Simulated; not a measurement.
# V_O (site 1) (0) in a 48-atom cell of PdSO4 (C2/c)

Wanted: the geometry of V_O (site 1) at charge 0 in PdSO4 (C2/c), and the states that it brings. We take a cell of 48 host atoms with 1 O taken out.

Calculated with an electronic-structure code; plane-wave PAW DFT, LDA; relaxation and single points of a defect supercell.

Most raw output is cut from this account.

### 1. The starting structure

The cell holds 47 atoms: 8 Pd, 8 S and 31 O. Its edges and angles: a = 9.663 Å, b = 9.355 Å, c = 9.505 Å, α = 61.6°, β = 72.9°, γ = 59.9°. It derives from PdSO4 (space group C2/c). Nearest the centre at fractional (0.646, 0.442, 0.569): S11 at 1.48 Å, Pd8 at 1.98 Å, O23 at 2.38 Å, O19 at 2.42 Å, O43 at 2.46 Å, O20 at 2.70 Å, O26 at 2.90 Å, O37 at 2.93 Å.

The host's dielectric constants go in as inputs: principal values (3.84, 4.15, 4.88) for the electrons alone, principal values (5.25, 5.51, 6.63) with the ions, computed on the host (DFPT, LDA).

The cell's shortest repeat is 9.4 Å.

### 2. Relaxing the atoms, LDA

The atoms start from small random displacements. Forces are taken at the zone centre alone.

File q0.relax/input.yaml:

```yaml
crystal:
  lattice:
    - [-1.42657716, 6.12807884, 7.33403618]
    - [5.839451, 0.0, 7.30859539]
    - [7.26602816, 6.12807884, -0.02544079]
  atoms:
    - { symbol: Pd, position: [0.0, 0.5, 0.25] }
    - { symbol: Pd, position: [0.0, 0.5, 0.75] }
    - { symbol: Pd, position: [0.5, 0.0, 0.25] }
    - { symbol: Pd, position: [0.5, 0.0, 0.75] }
    - { symbol: Pd, position: [0.0, 0.0, 0.25] }
    - { symbol: Pd, position: [0.0, 0.0, 0.75] }
    - { symbol: Pd, position: [0.5, 0.5, 0.25] }
    - { symbol: Pd, position: [0.5, 0.5, 0.75] }
    - { symbol: S, position: [0.16438626, 0.08561374, 0.41438626] }
    - { symbol: S, position: [0.16438626, 0.08561374, 0.91438626] }
    - { symbol: S, position: [0.66438626, 0.58561374, 0.41438626] }
    - { symbol: S, position: [0.66438626, 0.58561374, 0.91438626] }
    - { symbol: S, position: [0.33561374, 0.41438626, 0.08561374] }
    - { symbol: S, position: [0.33561374, 0.41438626, 0.58561374] }
    - { symbol: S, position: [0.83561374, 0.91438626, 0.08561374] }
    - { symbol: S, position: [0.83561374, 0.91438626, 0.58561374] }
    - { symbol: O, position: [0.16635356, 0.04505252, 0.28044555] }
    - { symbol: O, position: [0.16635356, 0.04505252, 0.78044555] }
    - { symbol: O, position: [0.66635356, 0.54505252, 0.28044555] }
    - { symbol: O, position: [0.66635356, 0.54505252, 0.78044555] }
    - { symbol: O, position: [0.03044555, 0.25814837, 0.41635356] }
    - { symbol: O, position: [0.03044555, 0.25814837, 0.91635356] }
    - { symbol: O, position: [0.53044555, 0.75814837, 0.41635356] }
    - { symbol: O, position: [0.53044555, 0.75814837, 0.91635356] }
    - { symbol: O, position: [0.33364644, 0.45494748, 0.21955445] }
    - { symbol: O, position: [0.33364644, 0.45494748, 0.71955445] }
    - { symbol: O, position: [0.83364644, 0.95494748, 0.21955445] }
    - { symbol: O, position: [0.83364644, 0.95494748, 0.71955445] }
    - { symbol: O, position: [0.46955445, 0.24185163, 0.08364644] }
    - { symbol: O, position: [0.46955445, 0.24185163, 0.58364644] }
    - { symbol: O, position: [0.96955445, 0.74185163, 0.08364644] }
    - { symbol: O, position: [0.96955445, 0.74185163, 0.58364644] }
    - { symbol: O, position: [0.18101711, 0.40693503, 0.10443972] }
    - { symbol: O, position: [0.18101711, 0.40693503, 0.60443972] }
    - { symbol: O, position: [0.68101711, 0.90693503, 0.10443972] }
    - { symbol: O, position: [0.68101711, 0.90693503, 0.60443972] }
    - { symbol: O, position: [0.35443972, 0.55760814, 0.43101711] }
    - { symbol: O, position: [0.35443972, 0.55760814, 0.93101711] }
    - { symbol: O, position: [0.85443972, 0.05760814, 0.43101711] }
    - { symbol: O, position: [0.85443972, 0.05760814, 0.93101711] }
    - { symbol: O, position: [0.31898289, 0.09306497, 0.39556028] }
    - { symbol: O, position: [0.31898289, 0.09306497, 0.89556028] }
    - { symbol: O, position: [0.81898289, 0.59306497, 0.39556028] }
    - { symbol: O, position: [0.81898289, 0.59306497, 0.89556028] }
    - { symbol: O, position: [0.14556028, 0.94239186, 0.06898289] }
    - { symbol: O, position: [0.14556028, 0.94239186, 0.56898289] }
    - { symbol: O, position: [0.64556028, 0.44239186, 0.06898289] }
  host:
    repeats: [1, 1, 1]
    atoms:
      - { symbol: Pd, position: [0.0, 0.5, 0.25] }
      - { symbol: Pd, position: [0.0, 0.5, 0.75] }
      # ... 46 more atoms of the perfect host
basis:
  ecutwfc: 420
  xc_grid: 2
hamiltonian:
  xc: lda
kpoints:
  mp_grid: { grid: [1, 1, 1] }
scf:
  occupations: { method: fixed }
  max_iter: 80
output:
  forces: true
  charged_corrections:
    epsilon: [[4.16, 0.0, -0.48], [0.0, 4.15, 0.0], [-0.48, 0.0, 4.56]]
    static_epsilon: [[5.67, 0.0, -0.63], [0.0, 5.51, 0.0], [-0.63, 0.0, 6.21]]
    defect_position: [0.643647, 0.451239, 0.564137]
relax:
  f_tol: 0.02
  max_steps: 80
  random_displacement: { seed: 2942 }
checkpoint:
  write: "../q0.relax.run"
  compress: false
  write_wavefunctions: true
  write_every: 100000
```

Run with:

```sh
> dft run input.yaml --threads 4 --pin off --max-ram 6594MiB --backend cpu --events-out ev --progress --plain --runs-dir out
```

It took 29 s on 4 threads of Arm Neoverse V2, shared host; peak memory 0.76 GiB; 1.7 min of CPU time.

Relaxation path:

```
step  energy less that of the first step (eV)  largest force component (eV/Å)
   1                                   0.0000                          7.8698
   2                                  -2.0761                          4.8616
   3                                  -3.5758                          0.7907
   4                                  -3.6786                          0.7779
   5                                  -3.7723                          0.2613
   6                                  -3.8013                          0.2951
   7                                  -3.8110                          0.2675
   8                                  -3.8152                          0.0315
   9                                  -3.8152                          0.0318
  10                                  -3.8158                          0.0128
```

The atoms that moved most (Å, from the sites as typed, ahead of the random displacement, the mean shift of all atoms taken out):

```
atom      dx      dy      dz  length
 O19   0.205   0.375  -0.399   0.584
 S11   0.287   0.158  -0.177   0.372
 Pd8  -0.238  -0.060   0.239   0.342
 O43   0.147   0.173  -0.205   0.306
 O26  -0.183   0.024   0.153   0.240
 O38  -0.200  -0.110   0.017   0.229
 O25  -0.079  -0.135   0.162   0.225
 O37  -0.081  -0.138  -0.076   0.177
```

The largest force component ends at 0.0128 eV/Å, within the tolerance of 0.02 eV/Å. The energy fell by 3.82 eV, counted from the randomly displaced start.

The atoms nearest to the centre after the run:

```
atom  distance (Å)
 S11         1.210
 Pd8         1.680
 O19         1.897
 O43         2.229
 O23         2.449
 O26         2.676
 O20         2.713
 O37         3.083
 S14         3.093
 O30         3.128
```

### 3. Levels and charges at this geometry

The relaxed structure is kept and the sampling changed to a 2×2×2 shifted mesh. This run also reports how far each state near the gap is spread.

The sampling is now a 2×2×2 shifted mesh.

File q0.point/input.yaml:

```yaml
crystal:
  checkpoint: "../q0.relax.run"
  host: checkpoint
basis:
  ecutwfc: 420
  xc_grid: 2
hamiltonian:
  xc: lda
kpoints:
  mp_grid: { grid: [2, 2, 2], shift: [0.5, 0.5, 0.5] }
scf:
  occupations: { method: fermi_dirac, width: 0.01 }
  max_iter: 80
output:
  forces: true
  eigenvalues: true
  charged_corrections:
    epsilon: [[4.16, 0.0, -0.48], [0.0, 4.15, 0.0], [-0.48, 0.0, 4.56]]
    static_epsilon: [[5.67, 0.0, -0.63], [0.0, 5.51, 0.0], [-0.63, 0.0, 6.21]]
    defect_position: [0.643647, 0.451239, 0.564137]
  eigenstates: { localisation: true }
  populations: true
  band_densities: [{ bands: [v1, v1] }, { bands: [c1, c1] }]
  write_density: true
  write_potential: true
  volumetric_format: npy
checkpoint:
  write: "../q0.point.run"
  compress: false
  write_wavefunctions: false
  write_every: 100000
```

Run time: 40 s. Hardware: 4 threads; peak memory 2.8 GiB; 2.6 min of CPU time.

Under LDA at a 2×2×2 shifted mesh the largest force component on this structure is 0.17 eV/Å, so it isn't at rest in these settings.

From eigenstates.tsv, first k-point; energies on the run's zero. The participation number counts the atoms that a state is spread over, of 47; bands count from 0.

```
spin  band  energy (eV)  occupation  participation  largest share on  share
both   183        4.914        2.00            9.8               Pd1   0.16
both   184        5.016        2.00           10.4               Pd2   0.21
both   185        5.042        2.00            8.7               Pd4   0.23
both   186        5.058        2.00           10.3               Pd2   0.17
both   187        5.139        2.00            8.6               Pd3   0.26
both   188        5.229        2.00           13.9               Pd3   0.14
both   189        6.292        0.00            7.9               Pd8   0.31
both   190        6.667        0.00           16.2               Pd6   0.13
both   191        6.766        0.00           11.7               Pd1   0.23
both   192        6.854        0.00           12.1               Pd7   0.19
both   193        6.967        0.00           11.9               Pd6   0.23
```

Under LDA at the first k-point of a 2×2×2 shifted mesh, the highest filled state is spread over 14 of 47 atoms, and the lowest empty one, 1.06 eV above it, is spread over 8 of 47 atoms.

Valence electrons by atom (Löwdin), nearest atoms first, with the excess over far atoms of the same element, which can also hold differences between inequivalent host sites (the log counts sites from 0):

```
atom  distance from the centre (Å)  electrons  excess
 S11                          1.21      4.189   0.670
 Pd8                          1.68     16.853   0.140
 O19                          1.90      6.746  -0.002
 O43                          2.23      6.728  -0.020
 O23                          2.45      6.748   0.000
 O26                          2.68      6.766   0.018
 O20                          2.71      6.768   0.020
 O37                          3.08      6.728  -0.021
```

Smooth density of the highest filled band in the ac plane at fractional y = 0.442, through the centre, with atoms of Pd and S and O within 0.45 Å of it.

Ten steps, logarithmic in the rise over the least value, from '_' (0.00 Å⁻³) to '@' (0.14 Å⁻³), each cell a mean:
```
________________________________________..____________
::::....____________________________________________..
==++==::..__________________________________________::
**##**==::________________......________..__________--
++##**==::..______________::====::..__......____..::::
%%@@**::..____..----______--%%@@++::____..______::====
==####--______..==++--::__::++%%**--..__________::==++
--..::__....____::::++==....--..::....__________..::--
::..__..::::________::::..____..__......__________....
______::====..____________________......______________
______..==++--..__________________..::::..____________
________::::..________..____________......____..______
______________________....____________..____....______
________________________________..::..::..____________
--::::..________________________..::==++--..______::--
##++==::..____________..::::::::....++##++::____..--##
%%++==--::____________::++##%%##==..::==--..__..--==++
++--::::..____..::......--**@@@@**--__....____..==**##
++==::__..____::==++++::--##%%====::__________..--++**
::______..______::++**--..++**++________________..::--
..____::==--______::--::__..::......______________....
______::==--________....______..++++==--..____________
______..----__________________..++**++++::____________
________....____________________::::::--::____________
```
Columns run along a (9.7 Å), rows up along c (9.5 Å). Atoms in or near the plane, at fractional coordinates: Pd at (0.99, 0.26), Pd at (0.01, 0.75), Pd at (0.50, 0.25), S at (0.33, 0.07), S at (0.34, 0.58), O at (0.66, 0.35), O at (0.34, 0.19), O at (0.36, 0.70), O at (0.17, 0.10), O at (0.18, 0.61), O at (0.66, 0.07).

Smooth density of the lowest empty band in the ac plane at fractional y = 0.442, through the centre, with atoms of Pd and S and O within 0.45 Å of it.

Ten even steps from '_' (-0.03 Å⁻³) to '@' (0.44 Å⁻³), each cell a mean:
```
______________________________________________________
______________________________________________________
______________________________________________________
__________________________....________________________
....____________________..::--________________________
..__________________..____..____..____________________
________________..::--....==--__..____________________
________________....--::__......--..__________________
________________..____..________....__________________
______________________________________________________
______________________________________________________
______________________________________________________
______________________________________________________
______________________________________________________
__________________________________....________________
..____________________________________________________
@@::__________________________..____________________--
==....______________________________________________..
__::::________________________________________________
__..__________________________________________________
______..::..__________________________________________
______..::..__________________________________________
__________..__________________________________________
______________________________________________________
```
Columns run along a (9.7 Å), rows up along c (9.5 Å). Atoms in or near the plane, at fractional coordinates: Pd at (0.99, 0.26), Pd at (0.01, 0.75), Pd at (0.50, 0.25), S at (0.33, 0.07), S at (0.34, 0.58), O at (0.66, 0.35), O at (0.34, 0.19), O at (0.36, 0.70), O at (0.17, 0.10), O at (0.18, 0.61), O at (0.66, 0.07).

Electrostatic potential energy in the ac plane at fractional y = 0.442, through the centre, with atoms of Pd and S and O within 0.45 Å of it. With pseudopotentials it is smooth inside the atoms' cores, unlike the true potential.

Values in eV, 13 rows by 16 columns, each cell a mean:
```
 11  12  12  11   6  -2  -1   7  10  10   7   2   3   8  10  10
 -4   6  11  12  11  10   8   7   6   8   9   6   7   9   8   0
-38 -19   7  11  10   3   6  -3 -22 -13   5   4   8  10   7 -19
-26 -22   3   8   1 -34 -26  -6 -31 -32  -3   9  11  12  10  -2
  7   1 -20 -10 -15 -31 -21   4   0  -5   4   9  11  12  12  10
 12   8 -19 -24 -29 -35 -21   5   9   8   6   5   9  11  12  12
 12  12  11   8  -2 -19 -12   5   9   9   4   1   5   9  11  11
  7  10  12  12  10   7   5   5   7   8 -10  -8   7   9   8   6
-25  -1  10  12  11  10   6 -13 -21  -4 -11 -17   8  10   5 -20
-38 -19   7  10   4 -16  -4 -20 -40 -26   4   9  11  11   7 -19
 -4  -3  -2   4  -5 -34 -22   2 -10  -9   4  10  12  12  11   7
 10   0 -35 -28 -29 -32 -13   7   9  -7 -30  -6  11  12  12  11
 12  11  -6 -13 -21 -34 -24   5  10   3 -27 -20   7  11  12  12
```
Columns run along a (9.7 Å; values clipped at the 3rd and 97th percentile), rows up along c (9.5 Å). Atoms in or near the plane, at fractional coordinates: Pd at (0.99, 0.26), Pd at (0.01, 0.75), Pd at (0.50, 0.25), S at (0.33, 0.07), S at (0.34, 0.58), O at (0.66, 0.35), O at (0.34, 0.19), O at (0.36, 0.70), O at (0.17, 0.10), O at (0.18, 0.61), O at (0.66, 0.07).

### 4. Another attempt

The same state is set up once more, with less care.

File q0.try1/input.yaml:

```yaml
crystal:
  lattice:
    - [-1.42657716, 6.12807884, 7.33403618]
    - [5.839451, 0.0, 7.30859539]
    - [7.26602816, 6.12807884, -0.02544079]
  atoms:
    - { symbol: Pd, position: [-0.00817206, 0.50100672, 0.26144229] }
    - { symbol: Pd, position: [0.00616028, 0.50000618, 0.75404137] }
[... 4 atom lines left out ...]
    - { symbol: Pd, position: [0.50441416, 0.49539843, 0.25025292] }
    - { symbol: Pd, position: [0.52493586, 0.50706439, 0.716211] }
[... 2 atom lines left out ...]
    - { symbol: S, position: [0.64823836, 0.57722702, 0.45716115] }
[... 2 atom lines left out ...]
    - { symbol: S, position: [0.33968777, 0.41031166, 0.57696366] }
[... 4 atom lines left out ...]
    - { symbol: O, position: [0.66136177, 0.49519874, 0.34742976] }
    - { symbol: O, position: [0.6848487, 0.54037445, 0.77607822] }
    - { symbol: O, position: [0.02540186, 0.25663435, 0.4197269] }
[... 1 atom line left out ...]
    - { symbol: O, position: [0.52062968, 0.7676708, 0.41386081] }
[... 2 atom lines left out ...]
    - { symbol: O, position: [0.35692388, 0.45194313, 0.70106962] }
[... 3 atom lines left out ...]
    - { symbol: O, position: [0.4695955, 0.23721378, 0.57135195] }
[... 6 atom lines left out ...]
    - { symbol: O, position: [0.34494913, 0.55618947, 0.41885259] }
[... 5 atom lines left out ...]
    - { symbol: O, position: [0.81219574, 0.57136903, 0.43152332] }
[... 3 atom lines left out ...]
    - { symbol: O, position: [0.65670853, 0.43941695, 0.06848977] }
  host:
    repeats: [1, 1, 1]
    atoms:
      - { symbol: Pd, position: [0.0, 0.5, 0.25] }
      - { symbol: Pd, position: [0.0, 0.5, 0.75] }
      # ... 46 more atoms of the perfect host
basis:
  ecutwfc: 420
  xc_grid: 2
hamiltonian:
  xc: lda
kpoints:
  mp_grid: { grid: [1, 1, 1] }
scf:
  occupations: { method: methfessel_paxton, width: 2.0 }
  max_iter: 100
output:
  forces: true
  eigenvalues: true
  charged_corrections:
    epsilon: [[4.16, 0.0, -0.48], [0.0, 4.15, 0.0], [-0.48, 0.0, 4.56]]
    static_epsilon: [[5.67, 0.0, -0.63], [0.0, 5.51, 0.0], [-0.63, 0.0, 6.21]]
    defect_position: [0.643647, 0.451239, 0.564137]
```

It took 5.9 s on 4 threads; peak memory 0.84 GiB; 21 s of CPU time.

The run finished. A setting was moved off its sound value on purpose, so it serves as a test and not as the result.

The fault put into the input: a smearing of electronvolts.

What was changed: scf.occupations = {"method": "methfessel_paxton", "width": 2.0} (was {"method": "fixed"}).

Its energy stands 3.803 eV above that of the sound run, in free energy, which holds the smearing's entropy term.

From the caveats of place-levels on the LDA run of this state at a 2×2×2 shifted mesh, each cut to its opening words:

- charge 0: its displacements don't fall off away from the defect: farther atoms stand 0.09 Å off the host's places

### 5. Outcome

| Item | Value |
| --- | --- |
| charge | 0 |
| total moment | none, the run has no spin polarisation |
| energy gained in the first finished relaxation of this state as set up | 3.82 eV, from the randomly displaced start |
| largest displacement from the ideal sites | 0.58 Å |
| atoms nearest to the centre | S 1.21, Pd 1.68, O 1.90, O 2.23, O 2.45, O 2.68, O 2.71 Å |
| highest filled state at the first k-point | spread over 14 of 47 atoms |
| lowest empty state at the first k-point | 1.06 eV above it, spread over 8 of 47 atoms |

At charge 0 the cell relaxes by 3.82 eV from its start (a figure that depends in part on that start) in its first finished relaxation; after the last one (LDA) atoms stand up to 0.58 Å from the ideal sites; at the first k-point the highest filled state is spread over 14 of 47 atoms and the lowest empty one lies 1.06 eV above it. place-levels (LDA) holds charge 0 at 0 μB, and puts (+1/0) at 0.00 eV (with band filling) and (0/−1) at 1.25 eV (with band filling) above the valence top, with a gap of 1.25 eV. The energy fell by 3.816 eV from the randomly displaced start; against the sites as typed, O19 ends farthest off, by 0.58 Å, once the mean shift is taken out. What this leaves open: LDA makes the gap too small and tends to spread out bound carriers; spin–orbit coupling, which can matter with heavy atoms, is left out; force components of up to 0.17 eV/Å remain in a run at the final settings.

[Logs are printed without paths, hosts, clocks, repeated set-up lines and the standing remarks that a program may print on its own settings, such as how far it seeks lower states.]

[Hosts, paths, dates, database ids (printed as entryN), source tags and the programs' standing remarks are cut or masked in the printed files.]

[A defect's name tells the site on which it was built; relaxed atoms can leave that site.]

[For some hosts the program warned that the k-mesh of the response run may be too coarse for force constants and the static dielectric constant; such warnings are not shown here.]
